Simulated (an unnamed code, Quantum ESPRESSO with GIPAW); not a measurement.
# CaSeO3: from the crystal structure to its NMR spectrum

What would the 43Ca NMR spectrum of CaSeO3 look like, and which site gives which line?

Main program and level: Quantum ESPRESSO with GIPAW 8.0dev (patched build); DFT, PBEsol, plane-wave PAW (pslibrary 1.0.0 recipes), scalar-relativistic, GIPAW; a patched development version of the program.

**1. The starting structure**

The structure is orthorhombic, space group Pnma (No. 62). Conventional cell: a = 6.429 Å, b = 8.342 Å, c = 5.388 Å, α = 90.00°, β = 90.00°, γ = 90.00°. Nearest to Se lie 3 O at 1.73 Å. Ca has 6 O at 2.34 to 2.41 Å nearest. Nearest to O lie 1 Se at 1.73 Å and 2 Ca at 2.41 Å. Nearest to O lie 1 Se at 1.73 Å and 2 Ca at 2.34 to 2.41 Å. Farther neighbours and most contacts between anions are not listed.

The cell is a computed entry of the Materials Project; it need not be the form that is stable at ambient conditions.

This structure had its atoms relaxed beforehand (DFT, PBEsol, plane-wave PAW (pslibrary 1.0.0 recipes), Quantum ESPRESSO with GIPAW), starting from the database entry, since shieldings follow bond lengths closely.

**2. The SCF step**

First the ground state. The response equations take the occupied wavefunctions as exact, so conv_thr is set much tighter than for an energy. No empty states are asked for: the response is solved without them. The mesh has a spacing of 0.38 Å⁻¹ at most. The PAW files were made with ld1.x from the pslibrary 1.0.0 recipes, with GIPAW reconstruction switched on.

File run_scf.py:

```python
from ase import Atoms
from ase.calculators.espresso import Espresso, EspressoProfile

atoms = Atoms(
    ['Se', 'Se', 'Se', 'Se', 'Ca', 'Ca', 'Ca', 'Ca', 'O', 'O', 'O', 'O', 'O', 'O', 'O', 'O', 'O', 'O', 'O', 'O'],
    cell=[
        [6.42879274, 0.00000000, 0.00000000],
        [0.00000000, 8.34205588, 0.00000000],
        [0.00000000, 0.00000000, 5.38834087],
    ],
    scaled_positions=[
        [0.97249726, 0.25000000, 0.98413019],
        [0.47249726, 0.25000000, 0.51586981],
        [0.52750274, 0.75000000, 0.48413019],
        [0.02750274, 0.75000000, 0.01586981],
        [0.00000000, 0.50000000, 0.50000000],
        [-0.00000000, -0.00000000, 0.50000000],
        [0.50000000, 0.50000000, -0.00000000],
        [0.50000000, -0.00000000, 0.00000000],
        [0.58113441, 0.75000000, 0.79827132],
        [0.82699007, 0.40884083, 0.86990497],
        [0.82699007, 0.09115917, 0.86990497],
        [0.32699007, 0.40884083, 0.63009503],
        [0.32699007, 0.09115917, 0.63009503],
        [0.08113441, 0.75000000, 0.70172868],
        [0.91886559, 0.25000000, 0.29827132],
        [0.67300993, 0.90884083, 0.36990497],
        [0.67300993, 0.59115917, 0.36990497],
        [0.17300993, 0.90884083, 0.13009503],
        [0.17300993, 0.59115917, 0.13009503],
        [0.41886559, 0.25000000, 0.20172868],
    ],
    pbc=True,
)
atoms.calc = Espresso(
    profile=EspressoProfile(command='mpirun -np 4 pw.x -nk 4', pseudo_dir='./'),
    pseudopotentials={
        'Se': 'Se.pbesol-dn-kjpaw_psl.1.0.0-gipaw.UPF',
        'Ca': 'Ca.pbesol-spn-kjpaw_psl.1.0.0-gipaw.UPF',
        'O': 'O.pbesol-n-kjpaw_psl.1.0.0-gipaw.UPF',
    },
    input_data={
        'control': {'calculation': 'scf', 'prefix': 'x', 'outdir': './tmp/'},
        'system': {'ecutwfc': 65, 'ecutrho': 390, 'nbnd': 88},
        'electrons': {'conv_thr': 1.0e-10, 'mixing_beta': 0.7, 'electron_maxstep': 100},
    },
    kpts=(3, 2, 4),
    koffset=(1, 1, 1),
)
print('energy', atoms.get_potential_energy(), 'eV')
```

ASE writes espresso.pwi from it and starts pw.x, whose log goes to espresso.pwo.

On the command line:

```console
python run_scf.py
```

The log of the run:

```text
Warning: card &CELL ignored
Warning: card &FCP ignored
Warning: card &RISM ignored

     using ibrav=0 with symmetry is DISCOURAGED, use correct ibrav instead

     bravais-lattice index     =            0
     lattice parameter (alat)  =      12.1487  a.u.
     unit-cell volume          =    1950.0879 (a.u.)^3
     number of atoms/cell      =           20
     number of atomic types    =            3
     number of electrons       =       176.00
     number of Kohn-Sham states=           88
     kinetic-energy cutoff     =      65.0000  Ry
     charge density cutoff     =     390.0000  Ry
     scf convergence threshold =      1.0E-10
     mixing beta               =       0.7000
     number of iterations used =            8  plain     mixing
     Exchange-correlation= SLA-PW-PSX-PSC
                           (   1   4  10   8   0   0   0)
[...]
Se               16.00    78.97100     Se( 1.00)
     Ca               10.00    40.07800     Ca( 1.00)
     O                 6.00    15.99900     O ( 1.00)

      8 Sym. Ops., with inversion, found ( 6 have fractional translation)
[...]
number of k points=     4
[...]
Dense  grid:   253575 G-vectors     FFT dimensions: (  80, 100,  72)

     Smooth grid:   138035 G-vectors     FFT dimensions: (  64,  90,  54)

     Check: negative core charge=   -0.000003

     Initial potential from superposition of free atoms

     starting charge     175.9813, renormalised to     176.0000
     Starting wfcs are  116 randomized atomic wfcs

     Self-consistent Calculation

     iteration #  1     ecut=    65.00 Ry     beta= 0.70
     Davidson diagonalization with overlap
     ethr =  1.00E-02,  avg # of iterations =  2.0

     total energy              =   -2611.64649963 Ry
     estimated scf accuracy    <       7.05637710 Ry

     iteration #  2     ecut=    65.00 Ry     beta= 0.70
     Davidson diagonalization with overlap
     ethr =  4.01E-03,  avg # of iterations =  7.0

     total energy              =   -2614.75387629 Ry
     estimated scf accuracy    <      10.66798829 Ry

     iteration #  3     ecut=    65.00 Ry     beta= 0.70
     Davidson diagonalization with overlap
     ethr =  4.01E-03,  avg # of iterations =  2.0

     total energy              =   -2613.24344090 Ry
     estimated scf accuracy    <       3.32049555 Ry

[...]
total energy              =   -2616.32944800 Ry
[...]
iteration # 29     ecut=    65.00 Ry     beta= 0.70
     Davidson diagonalization with overlap
     ethr =  4.01E-13,  avg # of iterations =  6.2

     total energy              =   -2616.32944800 Ry
     estimated scf accuracy    <          1.1E-10 Ry

     iteration # 30     ecut=    65.00 Ry     beta= 0.70
     Davidson diagonalization with overlap
     ethr =  1.00E-13,  avg # of iterations =  2.0

     End of self-consistent calculation
     [one-electron energies left out]

!    total energy              =   -2616.32944800 Ry
     total all-electron energy =    -26665.256166 Ry
     estimated scf accuracy    <          4.8E-11 Ry

     The total energy is the sum of the following terms:
     one-electron contribution =   -1136.23961754 Ry
     hartree contribution      =     637.52560594 Ry
     xc contribution           =    -249.33946388 Ry
     ewald contribution        =    -972.85902306 Ry
     one-center paw contrib.   =    -895.41694946 Ry

     convergence has been achieved in  30 iterations
[...]
JOB DONE.
```

Wall time 4.4 min (4 MPI ranks of Arm Neoverse V1, shared host); peak memory 2 GiB.

It converged in 30 cycles to an estimated accuracy of 5e-11 Ry, on 4 irreducible k-points.

**3. GIPAW: job nmr**

The job finds the current that a weak uniform field induces (applied as a long wave, q_gipaw) and the field that this current makes at each nucleus. On atoms with p or d valence electrons much of the paramagnetic part arises close to the nucleus, where the PAW partial waves rebuild the true states. pawproj makes the reconstruction use the PAW data sets' own projectors.

File nmr.in:

```
&inputgipaw
  job = 'nmr'
  prefix = 'x'
  tmp_dir = './tmp/'
  restart_mode = 'from_scratch'
  verbosity = 'low'
  q_gipaw = 0.01
  spline_ps = .true.
  conv_threshold = 1.0d-11
  use_nmr_macroscopic_shape = .false.
  pawproj(1) = .true.
  pawproj(2) = .true.
  pawproj(3) = .true.
/
```

On the command line:

```console
mpirun -np 4 gipaw.x -in nmr.in > nmr.out
```

The log of the run:

```text
[banner, memory and clock lines left out]
[a note of our patched build left out]

     Parallelizing q-star over 1 images

     IMPORTANT: XC functional enforced from input :
     Exchange-correlation= PBESOL
                           (   1   4  10   8   0   0   0)
     Any further DFT definition will be discarded
     Please, verify this is what you really want

     Check: negative core charge=   -0.000003
[...]
projs nearly linearly dependent: l=0  n1,n2= 1, 2  s=  0.99168239
[...]
alpha_pv=     97.5839 eV

     spline_ps is .false., expect some extrapolation errors

     q-space interpolation up to    78.00 Rydberg

     GIPAW job: nmr
     NMR macroscopic correction: no
[...]
Computing the magnetic susceptibility     isolve=0    ethr=  0.1000E-10
     Starting from scratch
     k-point #    1 of     4      pool #  1    cpu time:       2.9
[...]
End of magnetic susceptibility calculation

     f-sum rule (1st term):
          -142.1486          0.0000          0.0000
             0.0000       -142.2235          0.0000
             0.0000          0.0000       -142.2520

     f-sum rule (2nd term):
            -3.2348          0.0000          0.0000
             0.0000         -3.1395          0.0000
             0.0000          0.0000         -3.1303

     f-sum rule (should be  -145.3797):
          -145.3834          0.0000          0.0000
             0.0000       -145.3631          0.0000
             0.0000          0.0000       -145.3823

[... susceptibilities left out ...]
     Contributions to the NMR chemical shifts: -------------------------------

     Macroscopic shape contribution in ppm:                    0.00
             0.0000          0.0000          0.0000
             0.0000          0.0000          0.0000
             0.0000          0.0000          0.0000

     Core contribution in ppm:

     Atom  1  Se  pos: (  0.972497  0.324402  0.824856)  core sigma:        2629.72
     Atom  2  Se  pos: (  0.472497  0.324402  0.432380)  core sigma:        2629.72
     Atom  3  Se  pos: (  0.527503  0.973206  0.405777)  core sigma:        2629.72
     Atom  4  Se  pos: (  0.027503  0.973206  0.013301)  core sigma:        2629.72
     Atom  5  Ca  pos: (  0.000000  0.648804  0.419079)  core sigma:        1264.01
     Atom  6  Ca  pos: (  0.000000  0.000000  0.419079)  core sigma:        1264.01
     Atom  7  Ca  pos: (  0.500000  0.648804  0.000000)  core sigma:        1264.01
     Atom  8  Ca  pos: (  0.500000  0.000000  0.000000)  core sigma:        1264.01
     Atom  9  O   pos: (  0.581134  0.973206  0.669077)  core sigma:         270.50
     Atom 10  O   pos: (  0.826990  0.530515  0.729117)  core sigma:         270.50
     Atom 11  O   pos: (  0.826990  0.118289  0.729117)  core sigma:         270.50
     Atom 12  O   pos: (  0.326990  0.530515  0.528119)  core sigma:         270.50
     Atom 13  O   pos: (  0.326990  0.118289  0.528119)  core sigma:         270.50
     Atom 14  O   pos: (  0.081134  0.973206  0.588159)  core sigma:         270.50
     Atom 15  O   pos: (  0.918866  0.324402  0.249998)  core sigma:         270.50
     Atom 16  O   pos: (  0.673010  1.179320  0.310039)  core sigma:         270.50
     Atom 17  O   pos: (  0.673010  0.767093  0.310039)  core sigma:         270.50
     Atom 18  O   pos: (  0.173010  1.179320  0.109040)  core sigma:         270.50
     Atom 19  O   pos: (  0.173010  0.767093  0.109040)  core sigma:         270.50
     Atom 20  O   pos: (  0.418866  0.324402  0.169080)  core sigma:         270.50

     Bare contribution in ppm:

     Atom  1  Se  pos: (  0.972497  0.324402  0.824856)  bare sigma:          15.68
[...]
Atom  2  Se  pos: (  0.472497  0.324402  0.432380)  bare sigma:          15.68
[...]
Atom  3  Se  pos: (  0.527503  0.973206  0.405777)  bare sigma:          15.68
[...]
Atom  4  Se  pos: (  0.027503  0.973206  0.013301)  bare sigma:          15.68
[...]
Atom  5  Ca  pos: (  0.000000  0.648804  0.419079)  bare sigma:          94.35
[...]
Atom  6  Ca  pos: (  0.000000  0.000000  0.419079)  bare sigma:          94.35
[...]
Atom  7  Ca  pos: (  0.500000  0.648804  0.000000)  bare sigma:          94.35
[...]
Atom  8  Ca  pos: (  0.500000  0.000000  0.000000)  bare sigma:          94.35
[...]
Atom  9  O   pos: (  0.581134  0.973206  0.669077)  bare sigma:         -14.05
[...]
Atom 10  O   pos: (  0.826990  0.530515  0.729117)  bare sigma:         -17.11
[...]
Atom 11  O   pos: (  0.826990  0.118289  0.729117)  bare sigma:         -17.11
[...]
Atom 12  O   pos: (  0.326990  0.530515  0.528119)  bare sigma:         -17.11
[...]
Atom 13  O   pos: (  0.326990  0.118289  0.528119)  bare sigma:         -17.11
[...]
Atom 14  O   pos: (  0.081134  0.973206  0.588159)  bare sigma:         -14.05
[...]
Atom 15  O   pos: (  0.918866  0.324402  0.249998)  bare sigma:         -14.05
[...]
Atom 13  O   pos: (  0.326990  0.118289  0.528119)  para_oo sigma:          -0.00
[...]
Atom 14  O   pos: (  0.081134  0.973206  0.588159)  para_oo sigma:          -0.09
[...]
Atom 15  O   pos: (  0.918866  0.324402  0.249998)  para_oo sigma:          -0.09
[...]
Atom 16  O   pos: (  0.673010  1.179320  0.310039)  para_oo sigma:          -0.00
[...]
Atom 17  O   pos: (  0.673010  0.767093  0.310039)  para_oo sigma:          -0.00
[...]
Atom 18  O   pos: (  0.173010  1.179320  0.109040)  para_oo sigma:          -0.00
[...]
Atom 19  O   pos: (  0.173010  0.767093  0.109040)  para_oo sigma:          -0.00
[...]
Atom 20  O   pos: (  0.418866  0.324402  0.169080)  para_oo sigma:          -0.09
[...]
Paramagnetic US L_R Q_R contribution in ppm:

     Atom  1  Se  pos: (  0.972497  0.324402  0.824856)  para_lq sigma:       -1010.85
[...]
Atom  2  Se  pos: (  0.472497  0.324402  0.432380)  para_lq sigma:       -1010.85
[...]
Atom  3  Se  pos: (  0.527503  0.973206  0.405777)  para_lq sigma:       -1010.85
[...]
Atom  4  Se  pos: (  0.027503  0.973206  0.013301)  para_lq sigma:       -1010.85
[...]
Atom  5  Ca  pos: (  0.000000  0.648804  0.419079)  para_lq sigma:         269.60
[...]
Atom  6  Ca  pos: (  0.000000  0.000000  0.419079)  para_lq sigma:         269.60
[...]
Atom  7  Ca  pos: (  0.500000  0.648804  0.000000)  para_lq sigma:         269.60
[...]
Atom  8  Ca  pos: (  0.500000  0.000000  0.000000)  para_lq sigma:         269.60
[...]
Atom  9  O   pos: (  0.581134  0.973206  0.669077)  para_lq sigma:        -222.18
[...]
Atom 10  O   pos: (  0.826990  0.530515  0.729117)  para_lq sigma:        -222.96
[...]
Atom 11  O   pos: (  0.826990  0.118289  0.729117)  para_lq sigma:        -222.96
[...]
Atom 12  O   pos: (  0.326990  0.530515  0.528119)  para_lq sigma:        -222.96
[...]
Atom 13  O   pos: (  0.326990  0.118289  0.528119)  para_lq sigma:        -222.96
[...]
Atom 14  O   pos: (  0.081134  0.973206  0.588159)  para_lq sigma:        -222.18
[...]
Atom 15  O   pos: (  0.918866  0.324402  0.249998)  para_lq sigma:        -222.18
[...]
Atom 16  O   pos: (  0.673010  1.179320  0.310039)  para_lq sigma:        -222.96
[...]
Atom 17  O   pos: (  0.673010  0.767093  0.310039)  para_lq sigma:        -222.96
[...]
Atom 18  O   pos: (  0.173010  1.179320  0.109040)  para_lq sigma:        -222.96
[...]
Atom 19  O   pos: (  0.173010  0.767093  0.109040)  para_lq sigma:        -222.96
[...]
Atom 20  O   pos: (  0.418866  0.324402  0.169080)  para_lq sigma:        -222.18
[...]
Total NMR chemical shifts in ppm: ---------------------------------------
     (adopting the Simpson convention for anisotropy and asymmetry)-----------

     Atom  1  Se  pos: (  0.972497  0.324402  0.824856)  Total sigma:         237.65
           304.7803         -0.0000         -5.4624
            -0.0000        202.1165         -0.0000
           -55.3773          0.0000        206.0534

     Se      1    anisotropy:    113.63    eta:    0.0618
[...]
Atom  2  Se  pos: (  0.472497  0.324402  0.432380)  Total sigma:         237.65
[... its tensor is left out ...]
     Atom  3  Se  pos: (  0.527503  0.973206  0.405777)  Total sigma:         237.65
[... its tensor is left out ...]
     Atom  4  Se  pos: (  0.027503  0.973206  0.013301)  Total sigma:         237.65
[... its tensor is left out ...]
     Atom  5  Ca  pos: (  0.000000  0.648804  0.419079)  Total sigma:        1058.37
          1064.0199         -0.9033          3.7411
            -0.9812       1054.9327         -6.1128
             0.0006          9.2419       1056.1568

     Ca      5    anisotropy:      9.16    eta:    0.5828
[...]
Atom  6  Ca  pos: (  0.000000  0.000000  0.419079)  Total sigma:        1058.37
[... its tensor is left out ...]
     Atom  7  Ca  pos: (  0.500000  0.648804  0.000000)  Total sigma:        1058.37
[... its tensor is left out ...]
     Atom  8  Ca  pos: (  0.500000  0.000000  0.000000)  Total sigma:        1058.37
[... its tensor is left out ...]
     Atom  9  O   pos: (  0.581134  0.973206  0.669077)  Total sigma:         -36.53
          -104.3595          0.0000         40.3834
            -0.0000         23.2984          0.0000
            30.3477          0.0000        -28.5148

     O       9    anisotropy:   -122.65    eta:    0.4633
[...]
Atom 10  O   pos: (  0.826990  0.530515  0.729117)  Total sigma:         -46.83
           -60.7398        -29.9684         16.8836
           -34.7921        -52.6205         30.4210
            20.8894         28.2248        -27.1385

     O      10    anisotropy:    -85.99    eta:    0.3624
[...]
Atom 11  O   pos: (  0.826990  0.118289  0.729117)  Total sigma:         -46.83
[... its tensor is left out ...]
     Atom 12  O   pos: (  0.326990  0.530515  0.528119)  Total sigma:         -46.83
[... its tensor is left out ...]
     Atom 13  O   pos: (  0.326990  0.118289  0.528119)  Total sigma:         -46.83
[... its tensor is left out ...]
     Atom 14  O   pos: (  0.081134  0.973206  0.588159)  Total sigma:         -36.53
[... its tensor is left out ...]
     Atom 15  O   pos: (  0.918866  0.324402  0.249998)  Total sigma:         -36.53
[... its tensor is left out ...]
     Atom 16  O   pos: (  0.673010  1.179320  0.310039)  Total sigma:         -46.83
[... its tensor is left out ...]
     Atom 17  O   pos: (  0.673010  0.767093  0.310039)  Total sigma:         -46.83
[... its tensor is left out ...]
     Atom 18  O   pos: (  0.173010  1.179320  0.109040)  Total sigma:         -46.83
[... its tensor is left out ...]
     Atom 19  O   pos: (  0.173010  0.767093  0.109040)  Total sigma:         -46.83
[... its tensor is left out ...]
     Atom 20  O   pos: (  0.418866  0.324402  0.169080)  Total sigma:         -36.53
[... its tensor is left out ...]
```

Elapsed: 42 min, on 4 MPI ranks; peak memory 1.5 GiB; 2.8 h of CPU time.

The f-sum rule is met to 0.017 of 145.4 (0.01 %). Converged shieldings require that this miss be small, but a small miss does not prove them.

From the symmetric part of each tensor, with principal values σ11 ≤ σ22 ≤ σ33: σ_iso is their mean, the span is σ33 − σ11 and the skew 3(σ_iso − σ22)/span. (gipaw.x prints an anisotropy in another convention.)

| site | atom no. | atoms in cell | σ_iso (ppm) | span (ppm) | skew |
| --- | --- | --- | --- | --- | --- |
| Se | 1 | 4 | 237.6 | 116.0 | 0.92 |
| Ca | 5 | 4 | 1058 | 11 | 0.35 |
| O(1) | 9 | 4 | -36.5 | 141.6 | -0.46 |
| O(2) | 10 | 8 | -46.8 | 96.4 | -0.57 |

The macroscopic shape term is switched off. For a spherical sample the valence susceptibility of this run would add about 7 ppm to every site, a rough estimate, since the susceptibility converges slowly and lacks part of the PAW terms. Differences within the crystal don't depend on it, but shieldings of different compounds can't be compared to better than a few ppm without it.

In this run the largest span is that of O(1) (site symmetry m), with principal values -118.3, -14.6 and 23.3 ppm.

[end of part 1 of 2]

[Banner, clock, file and message-heading lines were taken out of the pw.x and gipaw.x logs.]

[Logs are printed without paths, hosts, clocks, repeated set-up lines and the standing remarks that a program may print on its own settings, such as how far it seeks lower states.]

[Hosts, paths, dates, database ids (printed as entryN), source tags and the programs' standing remarks are cut or masked in the printed files.]

[Where no reference line passes its bar on scatter, no shift is given, so a measured shift of this compound may stand uncompared.]
